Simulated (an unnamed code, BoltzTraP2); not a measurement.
# Band extrema and thermoelectric coefficients of GaP

Aim: where do the bands of GaP have their extrema, how heavy are electrons and holes, and what Seebeck coefficient follows?

Main program and level: unnamed code; DFT LDA, scalar-relativistic, plane waves, PAW.

## (1) Starting point

Symmetry: F-43m, No. 216, cubic system. The conventional cell has a = 5.451 Å, b = 5.451 Å, c = 5.451 Å, α = 90.00°, β = 90.00°, γ = 90.00°. Nearest to Ga lie 4 P at 2.36 Å. Nearest to P lie 4 Ga at 2.36 Å. Farther neighbours are not listed.

## (2) A first look on a coarse mesh

A coarse mesh with broad smearing shows cheaply whether there is a gap and how far the cell is from rest. The later settings follow from it.

Contents of input.yaml:

```yaml
crystal:
  lattice:
    - [0.0, 2.72525, 2.72525]
    - [2.72525, 0.0, 2.72525]
    - [2.72525, 2.72525, 0.0]
  atoms:
    - { symbol: Ga, position: [0.0, 0.0, 0.0] }
    - { symbol: P, position: [0.75, 0.75, 0.75] }
kpoints:
  mp_grid: { grid: [6, 6, 6] }
hamiltonian:
  xc: lda
scf:
  occupations: { method: gaussian, width: 0.05 }
output:
  forces: true
  stress: true
  eigenvalues: true
```

Launch:

```sh
> dft run input.yaml --threads 4 --pin off --max-ram 9216MiB --backend cpu --events-out ev --progress --plain --runs-dir out
```

Numbers of over 12 decimals in the logs are rounded to 6 here.

Log:

```text
Engine: dft, aarch64-unknown-linux-gnu
Pseudopotentials: kind: paw
Pseudopotential: Ga, paw, valence charge 13, recommended cutoff 420 eV (normal), Ga.paw
Pseudopotential: P, paw, valence charge 5, recommended cutoff 420 eV (normal), P.paw
Functional definition: SPW92
  exchange = slater_x
  correlation = pw_c
Crystal: 2 atoms, lattice volume = 40.481 Å³
Basis set: ecut = 420 eV, 749 PW (Γ)
Bands: 13, of which v1, the nominal top of the filled ones, is band 9 counted from 1 (8 counted from 0)
Symmetry: 24 space group operations
Space group: F-43m (ITA 216), of the structure as read, at distance tolerance 3.4e-5 Å
k-points: 16 of 216 (time reversal used)
Non-local potential: Ga, projectors of the file, l = 0: 2, l = 1: 2, l = 2: 3, l = 3: 1
Non-local potential: P, projectors of the file, l = 0: 2, l = 1: 2, l = 2: 2
PAW form: soft (Blöchl's): semilocal exchange-correlation on the pseudo side does not see the compensation charge
PAW frozen core: Ga, regenerated for the run's functional, and the local potential with it (the file was generated under x = pbe(κ = 0.804, μ = 0.219515), c = pbe(β = 0.066725))
PAW frozen core: P, regenerated for the run's functional, and the local potential with it (the file was generated under x = pbe(κ = 0.804, μ = 0.219515), c = pbe(β = 0.066725))
PAW one-centre angular grid: Ga, 590 points (default); XC on 64 Gauss nodes
PAW one-centre angular grid: P, 110 points (default); XC on 64 Gauss nodes
Initial density: superposition of atomic densities (neutral atoms: chi_scale 0, normalization atom), corrected by the library's trained network
Initial wavefunctions: pseudopotential atomic-orbital guess
Functional: x = slater, c = lda
SCF iter   1: F=—  HF=-4433.744253 eV  |F-HF|=—  |Δ(HF+E_count)|=         —  Δρ=6.00e-3  dr2=1.48e-2  ethr=1.77e-3  ⟨swp⟩=6.2  Hψ=1370  notcnv=0
preconditioner: auto → none  [insulator: Δε(μ)=1.435 eV  Ē_g=15.498 eV  σ=0.050 eV  W_gap=1.00  n_scr=14 (ndim 8)  ℏωp=24.8 eV  f_vac=0.011  D(μ)=0.00/eV (n_scr^D=0)  ε∞_Penn≈3.6]
SCF iter   2: F=—  HF=-4433.739061 eV  |F-HF|=—  |Δ(HF+E_count)|=   5.19e-3  Δρ=2.96e-3  dr2=1.56e-3  ethr=8.21e-5  ⟨swp⟩=2.1  Hψ=435  notcnv=0
SCF iter   3: F=—  HF=-4433.738650 eV  |F-HF|=—  |Δ(HF+E_count)|=   4.11e-4  Δρ=9.41e-4  dr2=2.75e-4  ethr=8.64e-6  ⟨swp⟩=2.0  Hψ=370  notcnv=0
SCF iter   4: F=—  HF=-4433.738548 eV  |F-HF|=—  |Δ(HF+E_count)|=   1.02e-4  Δρ=3.46e-4  dr2=2.22e-5  ethr=1.53e-6  ⟨swp⟩=2.0  Hψ=350  notcnv=0
SCF iter   5: F=—  HF=-4433.738545 eV  |F-HF|=—  |Δ(HF+E_count)|=   2.47e-6  Δρ=1.84e-5  dr2=9.73e-8  ethr=1.23e-7  ⟨swp⟩=2.9  Hψ=357  notcnv=0
SCF iter   6: F=-4433.738545 eV  HF=-4433.738545 eV  |F-HF|=4.42e-9  |Δ(HF+E_count)|=   9.76e-9  Δρ=3.70e-6  dr2=6.72e-9  ethr=5.41e-10  ⟨swp⟩=3.8  Hψ=1088  notcnv=0
SCF 1 converged in 6 iterations: F = -4433.738545 eV  dr2 = 6.72e-9
  greatest PAW one-centre occupation: 0.994 electrons in one spin orbital (limit 2), on the Ga atom at site 0 (counted from 0), in its partial waves of l = 2
SCF converged after 6 iterations
Free energy (F): -4433.738545 eV
Harris-Foulkes:  -4433.738545 eV  (|F-HF|=4.42e-9)
Internal energy: -4433.738545 eV  (E = F + TS)
E sigma→0 (E₀):  -4433.738545 eV
Fermi energy:    7.593573 eV
--- Per-component energies (eV) ---
  E_band       = -64.404363
  E_kinetic    = 186.696893
  E_local      = -2206.027485  (includes V_loc(G=0)·N_el)
  E_nonlocal   = 462.041106
  E_hartree    = 1017.480573
  E_xc         = -130.094122
  E_vxc        = -119.631437  (∫ρ·V_xc dr)
  E_paw        = -2453.036281  (= ΣΔE_a)
  E_vpaw       = -422.446270  (= ΣTr[D̂ρ^β])
  E_aug_tail   = -0.000117  (compensation charges beyond the density's cutoff)
  E_ewald      = -1312.644944
  E_core_change = 1.845831  (= ΣΔE_core)
  E_smearing   = -0.000000  (= −TS)
  E_closure    = -0.000000  (closes the sum)
  Σ components = -4433.738545   (vs F -4433.738545, Δ=0.00e0)
--- Forces (eV/Å), atoms counted from 1 ---
  atom   1  Ga    -0.00000000     0.00000000     0.00000000
  atom   2  P      0.00000000     0.00000000     0.00000000
  max |Σ_I F_I| component: 4.63e-17 eV/Å
--- Stress (GPa, compression-positive) ---
       -2.730407      -0.000000       0.000000
       -0.000000      -2.730407       0.000000
        0.000000       0.000000      -2.730407
  P = ⅓ Tr σ = -2.7304 GPa (-27.304 kbar)
--- Band table (eV; the first three rows and the last of 16) ---
  k-point 0: bands = [... 5 lower, -5.6732, 6.8480, 6.8480, 6.8480, 8.4543, 10.6292, 10.6292, 10.6292]
  k-point 1: bands = [... 5 lower, -5.3172, 4.4042, 6.4703, 6.4703, 9.0909, 11.1818, 11.1818, 11.7258]
  k-point 2: bands = [... 5 lower, -4.3650, 1.5694, 5.9296, 5.9296, 8.5719, 11.5617, 11.5617, 14.2503]
  k-point 15: bands = [... 5 lower, -2.6005, 0.1418, 3.4274, 3.5340, 10.1911, 10.3705, 14.2598, 14.2846]
```

The job ended after 0.49 s (4 threads of Arm Neoverse V1, shared host; peak memory 0.28 GiB; 1.3 s of CPU time).

In the SCF lines HF is the Harris–Foulkes energy and dr2 the Hartree energy of the density residual, in eV; the loop may stop once dr2 is under the threshold and the program's other checks hold. Hψ counts applications of the Hamiltonian.

Numbers from this step:

```
free energy                         : -4433.7385 eV
pressure                            : -2.730 GPa
energy per atom                     : -2216.8693 eV
volume per atom                     : 20.24 Å³
VBM k                               : 0, 0, 0
CBM k                               : 0, -0.5, -0.5
gap on the ground-state mesh        : 1.491 eV
direct gap on the ground-state mesh : 1.606 eV
```

The cell starts stretched (-2.7 GPa), and the mesh shows a gap of 1.49 eV.

## (3) Run at the given cell

The cell keeps its given size, so that the results do not carry the functional's error in volume. Symmetry or small forces leave the ions in place.

input.yaml, the sections that differ from step 2:

```yaml
kpoints:
  mp_grid: { grid: [8, 8, 8] }
scf:
  occupations: { method: gaussian, width: 0.02 }
output:
  forces: true
  stress: true
  eigenvalues: true
  populations: true
  write_density: true
  write_potential: true
  elf: true
  volumetric_format: npy
# crystal, hamiltonian: as in step 2
```

Log:

```text
[...]
Crystal: 2 atoms, lattice volume = 40.481 Å³
Basis set: ecut = 420 eV, 749 PW (Γ)
Bands: 13, of which v1, the nominal top of the filled ones, is band 9 counted from 1 (8 counted from 0)
Symmetry: 24 space group operations
[...]
k-points: 29 of 512 (time reversal used)
[...]
SCF iter   1: F=—  HF=-4433.760307 eV  |F-HF|=—  |Δ(HF+E_count)|=         —  Δρ=6.34e-3  dr2=1.69e-2  ethr=1.77e-3  ⟨swp⟩=6.5  Hψ=2583  notcnv=0
[...]
SCF iter   6: F=-4433.754006 eV  HF=-4433.754006 eV  |F-HF|=6.78e-9  |Δ(HF+E_count)|=   1.46e-8  Δρ=4.09e-6  dr2=8.66e-9  ethr=5.56e-10  ⟨swp⟩=10.7  Hψ=2683  notcnv=0
SCF 1 converged in 6 iterations: F = -4433.754006 eV  dr2 = 8.66e-9
[...]
SCF converged after 6 iterations
Free energy (F): -4433.754006 eV
[...]
Internal energy: -4433.754006 eV  (E = F + TS)
E sigma→0 (E₀):  -4433.754006 eV
Fermi energy:    7.586280 eV
[...]
--- Stress (GPa, compression-positive) ---
       -2.749156      -0.000000      -0.000000
       -0.000000      -2.749156       0.000000
       -0.000000       0.000000      -2.749156
  P = ⅓ Tr σ = -2.7492 GPa (-27.492 kbar)
--- Band table (eV; the first three rows and the last of 29) ---
  k-point 0: bands = [... 5 lower, -5.6784, 6.8411, 6.8411, 6.8411, 8.4498, 10.6273, 10.6273, 10.6273]
  k-point 1: bands = [... 5 lower, -5.4762, 5.1631, 6.6069, 6.6069, 9.1204, 10.9795, 10.9795, 11.1779]
  k-point 2: bands = [... 5 lower, -4.9014, 2.9037, 6.1692, 6.1692, 8.8286, 11.4879, 11.4879, 13.0179]
  k-point 28: bands = [... 5 lower, -2.5836, 0.1961, 3.2200, 3.3672, 11.4297, 11.6027, 12.7992, 12.8416]
--- Löwdin populations: 2 sites ---
  site symbol       q [e]
     0     Ga     12.9939
     1      P      4.9563
  spilling = 0.002765 (of n_electrons = 18.000000)
```

Run time: 0.86 s. Hardware: 4 threads; peak memory 0.31 GiB.

This step gave:

* free energy: -4433.7540 eV
* pressure: -2.749 GPa
* energy per atom: -2216.8770 eV
* CBM k: 0, 0.375, 0.375
* direct gap on the ground-state mesh: 1.609 eV

Valence density in the ac plane of a cell with a along [110], b along [-110] and c along [001] of the cube at fractional y = 0.000, with atoms of Ga and P within 0.2 Å of it. It is the smooth field of the valence electrons, not physical close to the nuclei.

Values in e/Å³, 8 rows by 16 columns, each cell a mean:
```
10  1  0  0  0  0  1  6 10  1  0  0  0  0  1  6
 0  0  0  0  0  0  0  0  0  0  0  0  0  0  0  0
 0  0  0  0  0  0  0  0  0  0  0  0  0  0  0  0
 0  0  0  0  0  0  0  0  0  0  0  0  0  0  0  0
 0  0  0  0  0  0  0  0  0  0  0  0  0  0  0  0
 0  0  1  0  0  1  0  0  0  0  1  0  0  1  0  0
 1  0  1  1  1  1  0  0  1  0  1  1  1  1  0  0
19  2  0  0  0  0  1 11 19  2  0  0  0  0  1 11
```
Columns run along a (7.7 Å), rows up along c (5.5 Å), edges of the conventional cell, whose origin can differ from the input's. Atoms in or near the plane, at fractional coordinates: Ga at (0.50, 0.00), Ga at (0.00, 0.00), P at (0.75, 0.25), P at (0.25, 0.25).

ELF in the ac plane of a cell with a along [110], b along [-110] and c along [001] of the cube at fractional y = 0.000, with atoms of Ga and P within 0.2 Å of it. It is the smooth field of the valence electrons, not physical close to the nuclei.

Values, 8 rows by 16 columns, each cell a mean:
```
0.11 0.22 0.25 0.21 0.20 0.25 0.25 0.14 0.11 0.22 0.25 0.21 0.20 0.25 0.25 0.14
0.26 0.22 0.12 0.04 0.03 0.08 0.19 0.25 0.26 0.22 0.12 0.04 0.03 0.08 0.19 0.25
0.11 0.07 0.04 0.03 0.03 0.03 0.06 0.10 0.11 0.07 0.04 0.03 0.03 0.03 0.06 0.10
0.02 0.04 0.12 0.26 0.29 0.17 0.06 0.02 0.02 0.04 0.12 0.26 0.29 0.17 0.06 0.02
0.04 0.21 0.52 0.70 0.72 0.60 0.31 0.07 0.04 0.21 0.52 0.70 0.72 0.60 0.31 0.07
0.20 0.53 0.71 0.29 0.18 0.61 0.65 0.28 0.20 0.53 0.71 0.29 0.18 0.61 0.65 0.28
0.27 0.55 0.85 0.54 0.39 0.82 0.69 0.32 0.27 0.55 0.85 0.54 0.39 0.82 0.69 0.32
0.11 0.23 0.56 0.71 0.70 0.66 0.34 0.10 0.11 0.23 0.56 0.71 0.70 0.66 0.34 0.10
```
Columns run along a (7.7 Å), rows up along c (5.5 Å), edges of the conventional cell, whose origin can differ from the input's. Atoms in or near the plane, at fractional coordinates: Ga at (0.50, 0.00), Ga at (0.00, 0.00), P at (0.75, 0.25), P at (0.25, 0.25).

Electrostatic potential energy in the ac plane of a cell with a along [110], b along [-110] and c along [001] of the cube at fractional y = 0.000, with atoms of Ga and P within 0.2 Å of it. With pseudopotentials it is smooth inside the atoms' cores, unlike the true potential.

Values in eV, 8 rows by 16 columns, each cell a mean:
```
-15 -10   5  10  10   8  -5 -15 -15 -10   5  10  10   8  -5 -15
  2   6   9  11  11  10   8   3   2   6   9  11  11  10   8   3
 10  11  11  11  11  11  11  10  10  11  11  11  11  11  11  10
 11  11  11  10  10  10  11  11  11  11  11  10  10  10  11  11
 11  10   6  -2  -5   4   9  11  11  10   6  -2  -5   4   9  11
 10   7 -10 -48 -52 -24   5   9  10   7 -10 -48 -52 -24   5   9
 -3   2  -6 -38 -44 -17   2  -2  -3   2  -6 -38 -44 -17   2  -2
-16 -13   2   3   3   4  -7 -16 -16 -13   2   3   3   4  -7 -16
```
Columns run along a (7.7 Å; values clipped at the 3rd and 97th percentile), rows up along c (5.5 Å), edges of the conventional cell, whose origin can differ from the input's. Atoms in or near the plane, at fractional coordinates: Ga at (0.50, 0.00), Ga at (0.00, 0.00), P at (0.75, 0.25), P at (0.25, 0.25).

## (4) Band mesh and path

A mesh of 20×20×20 points at fixed density shows where the extrema lie and feeds the interpolation.

input.yaml, the sections that differ from step 3:

```yaml
kpoints:
  mp_grid: { grid: [8, 8, 8] }
  band_path:
    path:
      - [[0.0, 0.0, 0.0], [-0.5, -0.5, 0.0], [-0.375, -0.375, 0.25]]
      - [[-0.375, 0.0, 0.375], [0.0, 0.0, 0.0], [0.0, 0.0, 0.5], [-0.5, -0.25, 0.25], [-0.5, -0.5, 0.0]]
    npoints: 8
scf:
  occupations: { method: gaussian, width: 0.01 }
  n_extra_bands: 8
output:
  eigenvalues: true
  boltztrap: { nscf_kmesh: [20, 20, 20] }
checkpoint:
  read: start.run
  write: ck
  compress: false
  write_wavefunctions: false
  write_every: 100000
# crystal, hamiltonian: as in step 3
```

Log:

```text
[...]
Crystal: 2 atoms, lattice volume = 40.481 Å³
Basis set: ecut = 420 eV, 749 PW (Γ)
Bands: 17, of which v1, the nominal top of the filled ones, is band 9 counted from 1 (8 counted from 0)
Symmetry: 24 space group operations
[...]
k-points: 29 of 512 (time reversal used)
[...]
Stability of the state it starts from, as read at its close in the unpolarized treatment: not read negative (Ritz values of 1 − χ₀K, real part plus size of imaginary part, from 1.0 to 1.8, by its mixing steps under the symmetry group of the SCF that read it)
[...]
iter 1 solved again at ethr=2.68e-6 eV; its pass at ethr=3.10e-3 eV (dr2=4.82e-4 eV) is discarded
SCF iter   1: F=—  HF=-4433.754011 eV  |F-HF|=—  |Δ(HF+E_count)|=         —  Δρ=3.97e-6  dr2=7.84e-9  ethr=2.68e-6  ⟨swp⟩=3.1  Hψ=4614  notcnv=0
eigensolver tolerance schedule: the retry pair's looser diagonalisation over-reported the residual by 61399.27 of it (diagonalisation noise at an unbounded share of the residual, at the tolerance the schedule requests for it); recorded, not acted on — ethr = c·dr2/N_el stays at c = 1.0e-1
[...]
SCF iter   2: F=—  HF=-4433.754006 eV  |F-HF|=—  |Δ(HF+E_count)|=   4.41e-6  Δρ=1.60e-6  dr2=6.46e-10  ethr=4.36e-11  ⟨swp⟩=5.3  Hψ=1749  notcnv=0
SCF iter   3: F=-4433.754006 eV  HF=-4433.754006 eV  |F-HF|=5.00e-11  |Δ(HF+E_count)|=  1.68e-10  Δρ=8.42e-7  dr2=1.50e-10  ethr=3.59e-12  ⟨swp⟩=1.1  Hψ=1348  notcnv=0
SCF 1 converged in 3 iterations: F = -4433.754006 eV  dr2 = 1.50e-10
[...]
NSCF: frozen V_eff on 50 k-points
[...]
SCF converged after 3 iterations
Free energy (F): -4433.754006 eV
[...]
Internal energy: -4433.754006 eV  (E = F + TS)
E sigma→0 (E₀):  -4433.754006 eV
Fermi energy:    7.586360 eV
[...]
--- Band table (eV; the first three rows and the last of 29) ---
  k-point 0: bands = [... 5 lower, -5.6783, 6.8411, 6.8411, 6.8411, 8.4498, 10.6273, 10.6273, 10.6273, ... 4 higher]
  k-point 1: bands = [... 5 lower, -5.4762, 5.1631, 6.6069, 6.6069, 9.1204, 10.9795, 10.9795, 11.1779, ... 4 higher]
  k-point 2: bands = [... 5 lower, -4.9014, 2.9037, 6.1692, 6.1692, 8.8286, 11.4878, 11.4878, 13.0179, ... 4 higher]
  k-point 28: bands = [... 5 lower, -2.5836, 0.1961, 3.2200, 3.3672, 11.4297, 11.6027, 12.7992, 12.8415, ... 4 higher]
```

Elapsed: 3.9 s, on 4 threads; peak memory 0.33 GiB.

Electronic bands along the path, in eV, zero at the Fermi level of the run; v1 is the highest filled band, c1 the lowest empty one:

| point | v3 | v2 | v1 | c1 | c2 | c3 | c4 |
| --- | --- | --- | --- | --- | --- | --- | --- |
| Γ | -0.74 | -0.74 | -0.74 | 0.86 | 3.04 | 3.04 | 3.04 |
| halfway | -4.48 | -2.45 | -2.45 | 1.29 | 2.83 | 5.90 | 5.90 |
| X | -7.59 | -3.45 | -3.45 | 0.75 | 0.93 | 9.68 | 9.68 |
| halfway | -7.54 | -4.03 | -3.34 | 0.95 | 1.87 | 8.61 | 8.80 |
| U | -7.38 | -4.74 | -3.02 | 1.29 | 3.94 | 7.36 | 7.39 |
| jump to K | -7.38 | -4.74 | -3.02 | 1.29 | 3.94 | 7.36 | 7.39 |
| halfway | -5.05 | -3.24 | -1.42 | 2.41 | 4.10 | 4.16 | 4.97 |
| Γ | -0.74 | -0.74 | -0.74 | 0.86 | 3.04 | 3.04 | 3.04 |
| halfway | -4.68 | -1.42 | -1.42 | 1.24 | 3.90 | 3.90 | 5.43 |
| L | -7.46 | -1.88 | -1.88 | 0.75 | 3.88 | 3.88 | 7.30 |
| halfway | -7.25 | -3.99 | -2.71 | 2.59 | 3.42 | 5.61 | 7.03 |
| W | -7.39 | -4.37 | -4.22 | 3.84 | 4.02 | 5.21 | 5.25 |
| halfway | -7.50 | -3.95 | -3.88 | 1.88 | 2.07 | 7.61 | 7.71 |
| X | -7.59 | -3.45 | -3.45 | 0.75 | 0.93 | 9.68 | 9.68 |

The electronic bands as a text plot (rows in eV, shown from -7.6 to 3.0 only):

```
    2.8 |++  +++                      ++               +    +
    2.4 |  ++   ++      +     +++++                   +
    1.9 |  +++         +    ++     ++                +       +
    1.5 | +   ++  +       ++         +   +++        +         +
    1.0 |+      ++ +++++++            +++   ++++  ++           ++
    0.6 |         ++++                          ++
    0.2 |
   -0.3 |
   -0.7 |**                        ******
   -1.2 | *                      **  *  ****
   -1.6 |  **                 ***  ***      ****
   -2.1 |    *              **                  *****
   -2.5 |  ** **           *     **      **          **
   -2.9 |       **       **        **               *  *
   -3.4 |    *    *******       *          *         *  *      **
   -3.8 |             **      ** **                   *  *   ***
   -4.3 |     **        *                              *  ***
   -4.7 |                *****              *           **
   -5.2 |                       *
   -5.6 |       **                           **
   -6.0 |                     **
   -6.5 |         *         **                 *
   -6.9 |                  *
   -7.4 |          ********                     *****************
         Γ           X  U|K            Γ         L        W     X
```

The path shows an indirect gap of 1.44 eV (valence top at Γ, conduction bottom between Γ and X). The least direct gap is 1.61 eV.

## (5) Locating the extrema

An extremum need not lie on a mesh point. Small steps around each candidate give slope and curvature, and a Newton step moves towards the true extremum.

input.yaml, the sections that differ from step 4:

```yaml
kpoints:
  mp_grid: { grid: [8, 8, 8] }
output:
  eigenvalues: true
  eigenstates:
    kpoints:
      - [0.0, 0.45, 0.45]
      - [0.0, 0.471650635, 0.471650635]
      - [0.021650635, 0.45, 0.471650635]
      - [0.021650635, 0.471650635, 0.45]
      - [0.015309311, 0.465309311, 0.480618622]
      - [-0.015309311, 0.465309311, 0.45]
      - [0.015309311, 0.480618622, 0.465309311]
      - [-0.015309311, 0.45, 0.465309311]
      - [0.030618622, 0.465309311, 0.465309311]
      - [0.0, 0.434690689, 0.465309311]
      - [0.0, 0.428349365, 0.428349365]
      - [-0.021650635, 0.45, 0.428349365]
      - [-0.021650635, 0.428349365, 0.45]
      - [-0.015309311, 0.434690689, 0.419381378]
      - [0.015309311, 0.434690689, 0.45]
      - [-0.015309311, 0.419381378, 0.434690689]
      - [0.015309311, 0.45, 0.434690689]
      - [-0.030618622, 0.434690689, 0.434690689]
      - [0.0, 0.465309311, 0.434690689]
# crystal, hamiltonian, scf, checkpoint: as in step 4
```

Log:

```text
[...]
Crystal: 2 atoms, lattice volume = 40.481 Å³
Basis set: ecut = 420 eV, 749 PW (Γ)
Bands: 17, of which v1, the nominal top of the filled ones, is band 9 counted from 1 (8 counted from 0)
Symmetry: 24 space group operations
[...]
k-points: 29 of 512 (time reversal used)
[...]
SCF iter   3: F=-4433.754006 eV  HF=-4433.754006 eV  |F-HF|=5.00e-11  |Δ(HF+E_count)|=  1.68e-10  Δρ=8.42e-7  dr2=1.50e-10  ethr=3.59e-12  ⟨swp⟩=1.1  Hψ=1348  notcnv=0
SCF 1 converged in 3 iterations: F = -4433.754006 eV  dr2 = 1.50e-10
[...]
SCF converged after 3 iterations
Free energy (F): -4433.754006 eV
[...]
Internal energy: -4433.754006 eV  (E = F + TS)
E sigma→0 (E₀):  -4433.754006 eV
Fermi energy:    7.586360 eV
[...]
--- Band table (eV; the first three rows and the last of 29) ---
  k-point 0: bands = [... 5 lower, -5.6783, 6.8411, 6.8411, 6.8411, 8.4498, 10.6273, 10.6273, 10.6273, ... 4 higher]
  k-point 1: bands = [... 5 lower, -5.4762, 5.1631, 6.6069, 6.6069, 9.1204, 10.9795, 10.9795, 11.1779, ... 4 higher]
  k-point 2: bands = [... 5 lower, -4.9014, 2.9037, 6.1692, 6.1692, 8.8286, 11.4878, 11.4878, 13.0179, ... 4 higher]
  k-point 28: bands = [... 5 lower, -2.5836, 0.1961, 3.2200, 3.3672, 11.4297, 11.6027, 12.7992, 12.8415, ... 4 higher]
```

Elapsed: 1 s, on 4 threads; peak memory 0.3 GiB; 3.3 s of CPU time.

(Part 1 of 3 ends here.)

[Launcher and loader lines and one remark on files are left out of these logs.]

[Logs are printed without paths, hosts, clocks, repeated set-up lines and the standing remarks that a program may print on its own settings, such as how far it seeks lower states.]

[Hosts, paths, dates, database ids (printed as entryN), source tags and the programs' standing remarks are cut or masked in the printed files.]
